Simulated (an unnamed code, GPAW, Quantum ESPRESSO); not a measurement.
# Bands by layer and vacuum level of monolayer ZrSeS, part 8 of 9

Aim: the bands that angle-resolved photoemission would see on monolayer ZrSeS, and the vacuum level.

unnamed code, Quantum ESPRESSO 7.5 and GPAW 26.7.0; DFT, LDA, plane-wave PAW, default files, scalar-relativistic (the session's first sound run).

So far. Step 2 (The crystal that the slab is cut from): At this lattice the functional leaves a pressure of -4.4 GPa, which narrows the bands against the functional's own equilibrium. Step 4 (Bands by layer): The largest force component on a free atom is 0.107 eV/Å. The relaxation held a dispersion term that this run leaves out, so the two needn't agree; the term doesn't enter the levels.

### Step 10. GPAW, plane waves

This step: DFT, LDA, PAW datasets of GPAW, plane waves, scalar-relativistic (GPAW 26.7.0).

GPAW, with its own PAW datasets and plane waves, is a further check on the main run's cell.

run.py

```python
import json
import numpy as np
from ase import Atoms
from ase.parallel import paropen
from gpaw import GPAW, PW, FermiDirac, Mixer, MixerDif, setup_paths

atoms = Atoms(['S', 'Zr', 'Se'],
              cell=[[3.750024, 0.0, 0.0], [-1.875012, 3.247616, 0.0], [0.0, 0.0, 17.997288]],
              scaled_positions=[[0.333333, 0.666667, 0.580424], [0.0, -0.0, 0.50668], [0.666667, 0.333333, 0.419396]],
              pbc=(True, True, False))
params = dict(mode=PW(420),
              xc='LDA',
              kpts={'size': (12, 12, 1), 'gamma': True},
              occupations=FermiDirac(0.02),
              nbands=-8,
              maxiter=200,
              txt='gs.txt',
              mixer=Mixer(0.05, 8, 80),
              poissonsolver={'dipolelayer': 'xy'})
atoms.calc = calc = GPAW(**params)
atoms.get_potential_energy()
ef = calc.get_fermi_level()
nk, ns = len(calc.get_ibz_k_points()), calc.get_number_of_spins()
out = dict(free=atoms.get_potential_energy(force_consistent=True), ef=ef, nel=calc.get_number_of_electrons(), cell=atoms.cell[:], frac=atoms.get_scaled_positions(wrap=False),
           eig=[[calc.get_eigenvalues(k, s) for k in range(nk)] for s in range(ns)], forces=atoms.get_forces(apply_constraint=False))
out['v'] = calc.get_electrostatic_potential().mean(axis=(0, 1))
out['site_potential'] = calc.get_atomic_electrostatic_potentials()
dos = calc.dos(shift_fermi_level=False)
e = ef + np.arange(-30, 12, 0.05)
out['e'], out['dos'] = e - ef, dos.raw_dos(e, width=0.12)
kpts = [[0.333333, 0.333333, 0.0], [0.316667, 0.316667, 0.0], [0.3, 0.3, 0.0], [0.283333, 0.283333, 0.0], ..., [0.35, 0.3, 0.0]]  # list cut here
bands = calc.fixed_density(kpts=kpts, symmetry='off', txt='bands.txt', convergence={'bands': -2})
out['band_e'] = [[bands.get_eigenvalues(k, s) for k in range(len(kpts))] for s in range(ns)]
bands.write('bands.gpw', mode='all')
with paropen('out.json', 'w') as f:
    json.dump(out, f, default=lambda a: a.tolist())
```

Launch:

```bash
OMP_NUM_THREADS=1 mpirun -n 4 gpaw python run.py > run.log
```

Numbers of over 12 decimals in the logs are rounded to 6 here.

Log:

```text
__  _  _
 | _ |_)|_||  |
 |__||  | ||/\| - 26.7.0

units:  Angstrom and eV
cores:  4
OpenMP: True

Versions:

Paths:

Git-hashes:

OMP_NUM_THREADS: 1

Environment variables:
  GPAW_CPUPY:          False
  GPAW_DEBUG:          False
  GPAW_MPI_BACKEND:    cgpaw
  GPAW_MPI_OPTIONS:    None
  GPAW_NO_C_EXTENSION: False
  GPAW_NO_GPU_MPI:     False
  GPAW_TRACE:          False
  GPAW_USE_GPUS:       False

Input parameters:
  mode=PW(ecut=420.0),
  kpts=MonkhorstPack(size=(12, 12, 1), gamma=True),
  maxiter=200,
  mixer=Pulay(name='pulay', nmaxold=8, beta=0.05, weight=80, sigma=0.015, g_ss=None),
  nbands=-8,
  occupations=Occupations(name='fermi-dirac', width=0.02, fixmagmom=False),
  poissonsolver=PoissonSolver(dipolelayer='xy'),
  xc=XC(name='LDA')

Diagonalizing LCAO Hamiltonian
Converting LCAO to pw mode

        S

       Zr
            Se

Atoms  # Å, Bohr magnetons
|   | symbol |         x |        y |         z |    initial magnetic moments |
|---|--------|-----------|----------|-----------|-----------------------------|
| 0 |      S | -0.000002 | 2.165078 | 10.446058 | ( 0.0000,  0.0000,  0.0000) |
| 1 |     Zr |  0.000000 | 0.000000 |  9.118866 | ( 0.0000,  0.0000,  0.0000) |
| 2 |     Se |  1.875014 | 1.082538 |  7.547991 | ( 0.0000,  0.0000,  0.0000) |

Unit cell  # Å
| periodic |         x |        y |         z |   lengths |     angles |
|----------|-----------|----------|-----------|-----------|------------|
|      yes |  3.750024 | 0.000000 |  0.000000 |  3.750024 |  90.000000 |
|      yes | -1.875012 | 3.247616 |  0.000000 |  3.750024 |  90.000000 |
|       no |  0.000000 | 0.000000 | 17.997288 | 17.997288 | 120.000000 |

Number of symmetries: 1
Symmetry operations  # r_c * U_cc + t_c -> r_c
|   | kind |            matrix            |
|---|------|------------------------------|
| 0 |  E   |  1, 0, 0,  0, 1, 0,  0, 0, 1 |

BZ-sampling:
  Number of BZ points: 144
  Number of IBZ points: 74

  Monkhorst-Pack size: [12, 12, 1]
  Monkhorst-Pack shift: [0.041667, 0.041667, 0.0]

K-points  # in reciprocal-cell coordinates
|     |                                coordinates |     weight |
|-----|--------------------------------------------|------------|
|   0 | ( -0.00000000,  -0.00000000,   0.00000000) | 0.00694444 |
|   1 | ( -0.00000000,   0.08333333,   0.00000000) | 0.01388889 |
|   2 | ( -0.00000000,   0.16666667,   0.00000000) | 0.01388889 |
|   3 | ( -0.00000000,   0.25000000,   0.00000000) | 0.01388889 |
|   4 | ( -0.00000000,   0.33333333,   0.00000000) | 0.01388889 |
|   5 | ( -0.00000000,   0.41666667,   0.00000000) | 0.01388889 |
|   6 | ( -0.00000000,   0.50000000,   0.00000000) | 0.00694444 |
|   7 | (  0.08333333,  -0.41666667,   0.00000000) | 0.01388889 |
|   8 | (  0.08333333,  -0.33333333,   0.00000000) | 0.01388889 |
|   9 | (  0.08333333,  -0.25000000,   0.00000000) | 0.01388889 |
| ... |                                            |            |
|  73 | (  0.50000000,   0.50000000,   0.00000000) | 0.00694444 |

Plane wave coefficients: 4309
Cutoff: 420.0 eV

Spin-components: 1 (collinear spins)
Bands:           20
Projectors:      16
Spin-degeneracy: 2
Datatype:        complex128

  Storage: CPU
  Wave functions: 102_037_120 bytes (25_509_280 per core)
  Projectors: 142_851_968 bytes (35_712_992 per core)

Parallelization:
  kpt:    4
  domain: 1
  band:   1

Density:
  Valence electrons: 24.0
  Components: 1
  Grid points: [18 18 90]
  Charge: 0.0  # |e|

Potential:
  Grid points: [18 18 90]

species:
  S:
    name:    Sulfur
    Z:       16.0
    valence: 6
    core:    10
    charge:  0.0  # [|e|]
    file:    S.LDA.gz
    compensation charges:
      type: gauss
      rc: 0.24  # [Å]
      lmax: 2
    cutoffs:
      filter: 1.77  # [Å]
      core: 1.66  # [Å]
    projectors
    | kind |    occ | energy [eV] | rcut [Å] |
    |------|--------|-------------|----------|
    |   3s |  2.000 |     -17.278 |    0.974 |
    |   3p |  4.000 |      -7.106 |    0.979 |
    |    s |        |       9.933 |    0.974 |
    |    p |        |      20.105 |    0.979 |
    |    d |        |       0.000 |    0.900 |

    Using partial waves for S as LCAO basis

  Zr:
    name:    Zirconium
    Z:       40.0
    valence: 12
    core:    28
    charge:  0.0  # [|e|]
    file:    Zr.LDA.gz
    compensation charges:
      type: gauss
      rc: 0.40  # [Å]
      lmax: 2
    cutoffs:
      filter: 2.39  # [Å]
      core: 1.59  # [Å]
    projectors
    | kind |    occ | energy [eV] | rcut [Å] |
    |------|--------|-------------|----------|
    |   4s |  2.000 |     -54.491 |    1.323 |
    |   5s |  2.000 |      -4.587 |    1.323 |
    |   4p |  6.000 |     -32.510 |    1.334 |
    |   5p |  0.000 |      -1.548 |    1.334 |
    |   4d |  2.000 |      -3.736 |    1.244 |
    |    d |        |      23.475 |    1.244 |

    Using partial waves for Zr as LCAO basis

  Se:
    name:    Selenium
    Z:       34.0
    valence: 6
    core:    28
    charge:  0.0  # [|e|]
    file:    Se.LDA.gz
    compensation charges:
      type: gauss
      rc: 0.27  # [Å]
      lmax: 2
    cutoffs:
      filter: 1.77  # [Å]
      core: 2.67  # [Å]
    projectors
    | kind |    occ | energy [eV] | rcut [Å] |
    |------|--------|-------------|----------|
    |   4s |  2.000 |     -17.472 |    0.847 |
    |   4p |  4.000 |      -6.656 |    1.005 |
    |    s |        |       9.739 |    0.847 |
    |    p |        |      20.555 |    1.005 |
    |    d |        |       0.000 |    0.847 |

    Using partial waves for Se as LCAO basis

Reference energy: -174628.320279  # eV

eigensolver:
  PPCG
  Converge bands: occupied
  niter=2

density mixing:
  Pulay-Mixer
  Linear mixing parameters: 0.05
  Old densities: 8
  Fourier metric: weight=80, sigma=0.015

occupation numbers:
  Fermi-Dirac:
    width: 0.0200  # eV

<gpaw.new.pw.poisson.DipoleLayerPWPoissonSolver object at 0xc68afa6cc20>
xc functional:
  name: None

convergence criteria:
- Maximum [total energy] change in last 3 cyles: 0.0005 eV / valence electron
- Maximum integral of absolute [dens]ity change: 0.0001 electrons / valence electron
- Maximum integral of absolute [eigenst]ate change: 4e-08 eV^2 / valence electron
maximum number of iterations: 200

SCF iterations
|iter     |      energy | eigst |  dens |
|---------|-------------|-------|-------|
|iter:   1|  -21.850507 | +0.16 |       |
|iter:   2|  -21.719877 | -1.50 | -1.06 |
|iter:   3|  -21.260055 | -1.32 | -1.11 |
|iter:   4|  -21.234789 | -2.59 | -1.41 |
|iter:   5|  -21.210350 | -2.40 | -1.49 |
|iter:   6|  -21.207102 | -3.39 | -1.72 |
|iter:   7|  -21.205894c| -4.15 | -1.94 |
|iter:   8|  -21.204725c| -3.70 | -2.26 |
|iter:   9|  -21.204750c| -4.43 | -2.96 |
|iter:  10|  -21.204680c| -4.97 | -3.12 |
|iter:  11|  -21.204681c| -5.91 | -3.57 |
|iter:  12|  -21.204679c| -6.30 | -3.67 |
|iter:  13|  -21.204679c| -7.44c| -4.26c|

Converged in 13 steps
Energy contributions relative to reference atoms: (reference = -174628.320279)

Energy contributions:
  Kinetic:          20.408329
  Coulomb:         -23.212527
  Zero:              0.207225
  External:          0.000000
  Xc:              -18.607706
  Entropy:          -0.000000
  Spinorbit:         0.000000
  ----------------------------
  Free energy:     -21.204679
  Extrapolated:    -21.204679

dipole moment: (-6.371227, -12.147906, 0.007508)  # |e|*Ang

Fermi level: -1.950
Eigenvalues  # (at kpt = [-0.000, -0.000, 0.000])
| band index |      eig [eV] | occ [0-2] |
|------------|---------------|-----------|
|          0 |       -51.437 |     2.000 |
|        ... |               |           |
|          4 |       -15.246 |     2.000 |
|          5 |       -14.100 |     2.000 |
|          6 |        -6.392 |     2.000 |
|          7 |        -5.414 |     2.000 |
|          8 |        -5.414 |     2.000 |
|          9 |        -3.411 |     2.000 |
|         10 |        -2.409 |     2.000 |
|         11 |        -2.409 |     2.000 |
|         12 |        -1.202 |     0.000 |
|         13 |        -1.202 |     0.000 |
|         14 |        -0.180 |     0.000 |
|         15 |         2.477 |     0.000 |
|         16 |         2.652 |     0.000 |
|         17 |         2.652 |     0.000 |
|         18 |         3.168 |     0.000 |
|         19 |         3.450 |     0.000 |

Gap: 0.856 eV
Transition (v -> c):
  (s=0, k=0, n=11, [-0.00, -0.00, 0.00]) -> (s=0, k=6, n=12, [-0.00, 0.50, 0.00])
Direct/indirect transitions are different
Direct gap: 1.207 eV
Transition at: (s=0, k=0, n=11, [-0.00, -0.00, 0.00])
vacuum-level: 3.725  # V
Workfunctions: 5.619, 5.730 eV (top, bottom)

Forces  # eV/Ang
|        x |        y |        z |
|----------|----------|----------|
|  0.00001 | -0.00002 |  0.03018 |  # S    0
| -0.00000 | -0.00001 |  0.04956 |  # Zr   1
| -0.00001 |  0.00002 | -0.07302 |  # Se   2

```

Numbers from this step:

```yaml
free_energy: -21.20 eV
fermi_energy: -1.950 eV
gap_on_the_k_mesh: 0.8558 eV
ionisation_potential_upper_face: 6.078 eV
upper_vacuum_level_less_the_lowest_empty_level_kohn_sham_affinity: 5.222 eV
ionisation_potential_lower_face: 6.189 eV
```

A(k,E), total over k along the path and E. Zero: valence-band maximum.

Ten even steps from '0' (0.01 eV⁻¹) to '9' (3.17 eV⁻¹), each cell a mean:
```
444423676552124311341000013444
000123323200000244200000000000
000011100000000000001111110000
765544444310000244578888888777
344554421244444345421100011233
444445678752124521000000002444
000000111258986444443211342000
000000000001110000012233200000
000000000016862000000000000000
000002445795248875410000000000
001343135654445534588866521000
555223434200000131001234586555
999874441000000024111222237999
113566443322222345899889876421
765446765677777755555554554467
777665556543334555542000001377
001100000011211000013433344310
000000000000000000000012210000
000000000000000000000000000000
000000000000000000000000000000
000000000000000000000000000000
000000000000000000000000000000
```
Columns: k along the path (Å⁻¹) from 0 to 2.64; rows upwards: E (eV) from -7.24 to 4.68.

Peaks of A(k,E) at the labelled points: for each region the eleven nearest the zero at most, each over 6 % of that point's highest, and the highest may be left out; weight and spread sum the levels within three half widths or 0.3 eV, so near peaks share levels. Peaks of the spectral function, the first 40 of 88 rows:

```csv
point,weight on,E (eV),A (1/eV),weight near the peak,rms spread of levels (eV)
K,total,-3.66,4.134,3,0.124
K,total,-3.42,6.111,3,0.124
K,total,-2.02,4.673,3,0.101
K,total,-1.86,6.248,3,0.101
K,total,1.82,3.284,1,0
K,total,2.56,3.508,1,0
K,total,2.88,3.501,1,0
K,total,4.68,3.478,1,0
K,top,-3.66,2.19,1.085,0.114
K,top,-3.46,1.811,1.085,0.114
K,top,-2.04,1.726,0.82,0.116
K,top,-1.82,1.286,0.82,0.116
K,top,1.82,0.584,0.179,0
K,top,2.56,0.433,0.119,0
K,top,2.88,0.54,0.157,0
K,top,4.7,0.367,0.083,0
K,middle,-3.66,0.471,0.434,0.119
K,middle,-3.4,1.009,0.434,0.119
K,middle,-1.88,1.329,0.565,0.084
K,middle,1.82,1.602,0.49,0
K,middle,2.56,1.639,0.47,0
K,middle,2.88,1.555,0.443,0
K,middle,4.68,1.295,0.38,0
K,bottom,-3.4,2.055,0.717,0.042
K,bottom,-1.84,2.761,1.067,0.07
K,bottom,1.82,0.219,0.063,0
K,bottom,2.56,0.507,0.143,0
K,bottom,2.88,0.57,0.165,0
K,bottom,4.68,0.93,0.283,0
Γ,total,-3.98,3.26,1,0
Γ,total,-3,6.41,2,0
Γ,total,-1,3.284,1,0
Γ,total,0,6.46,2,0
Γ,total,1.2,6.422,2,0
Γ,total,2.22,3.248,1,0
Γ,top,-3.98,1.065,0.326,0
Γ,top,-3,2.506,0.783,0
Γ,top,-1,0.845,0.256,0
Γ,top,0,1.837,0.57,0
Γ,top,1.2,1.171,0.361,0
```

From the valence-band maximum. The planar mean, electrostatic potential by z:

```csv
z (Å),"planar mean, electrostatic potential (eV)"
0.0,6.13
0.5,6.19
1.0,6.19
1.5,6.19
2.0,6.19
2.5,6.19
3.0,6.19
3.5,6.19
4.0,6.19
4.5,6.18
5.0,6.17
5.5,6.10
6.0,5.79
6.5,4.36
7.0,-1.59
7.5,-14.0
8.0,-6.81
8.5,-6.23
9.0,-15.1
9.5,-11.1
10.0,-7.53
10.5,-12.4
11.0,-0.391
11.5,4.66
12.0,5.79
12.5,6.02
13.0,6.07
13.5,6.08
14.0,6.08
14.5,6.08
15.0,6.08
15.5,6.08
16.0,6.08
16.5,6.08
17.0,6.08
17.5,6.08
```

The DOS has structure finer than the step of the table below, so its rows give means over 0.5 eV, whole bins alone (the curve runs from -14.1 to 5.21 eV). Peaks (eV: height): -11.69: 8.17, -3.29: 5.34, -2.79: 5.3, -1.29: 4.56, 1.51: 3.27, 2.91: 6.75, 4.61: 3.57.

DOS against E, zero at the valence-band maximum; means over each step:

```csv
E (eV),DOS (states/eV/cell)
-13.5,0
-13.0,0.151
-12.5,0.913
-12.0,3.78
-11.5,3.15
-11.0,7.8e-4
-10.5,0
-10.0,0
-9.5,0
-9.0,0
-8.5,0
-8.0,0
-7.5,0
-7.0,0
-6.5,0
-6.0,0
-5.5,0
-5.0,0.00316
-4.5,0.722
-4.0,2.14
-3.5,3.77
-3.0,3.74
-2.5,3.98
-2.0,2.38
-1.5,2.54
-1.0,2.83
-0.5,1.75
0.0,0.143
0.5,0.0317
1.0,1.41
1.5,2.51
2.0,1.21
2.5,3.27
3.0,3.55
3.5,0.00558
4.0,1.12
4.5,2.84
```

Levels are drawn here with a half width of 0.1 eV, so heights of A(k,E) don't compare between steps with other widths.

(Continued in part 9 of 9.)

[Logs are printed without paths, hosts, clocks, repeated set-up lines and the standing remarks that a program may print on its own settings, such as how far it seeks lower states.]

[Hosts, paths, dates, database ids (printed as entryN), source tags and the programs' standing remarks are cut or masked in the printed files.]

[Maps of the electrostatic potential energy from the unnamed code leave out the sawtooth potential of an applied field or a dipole correction, so their vacuum need not be flat; work functions include it.]
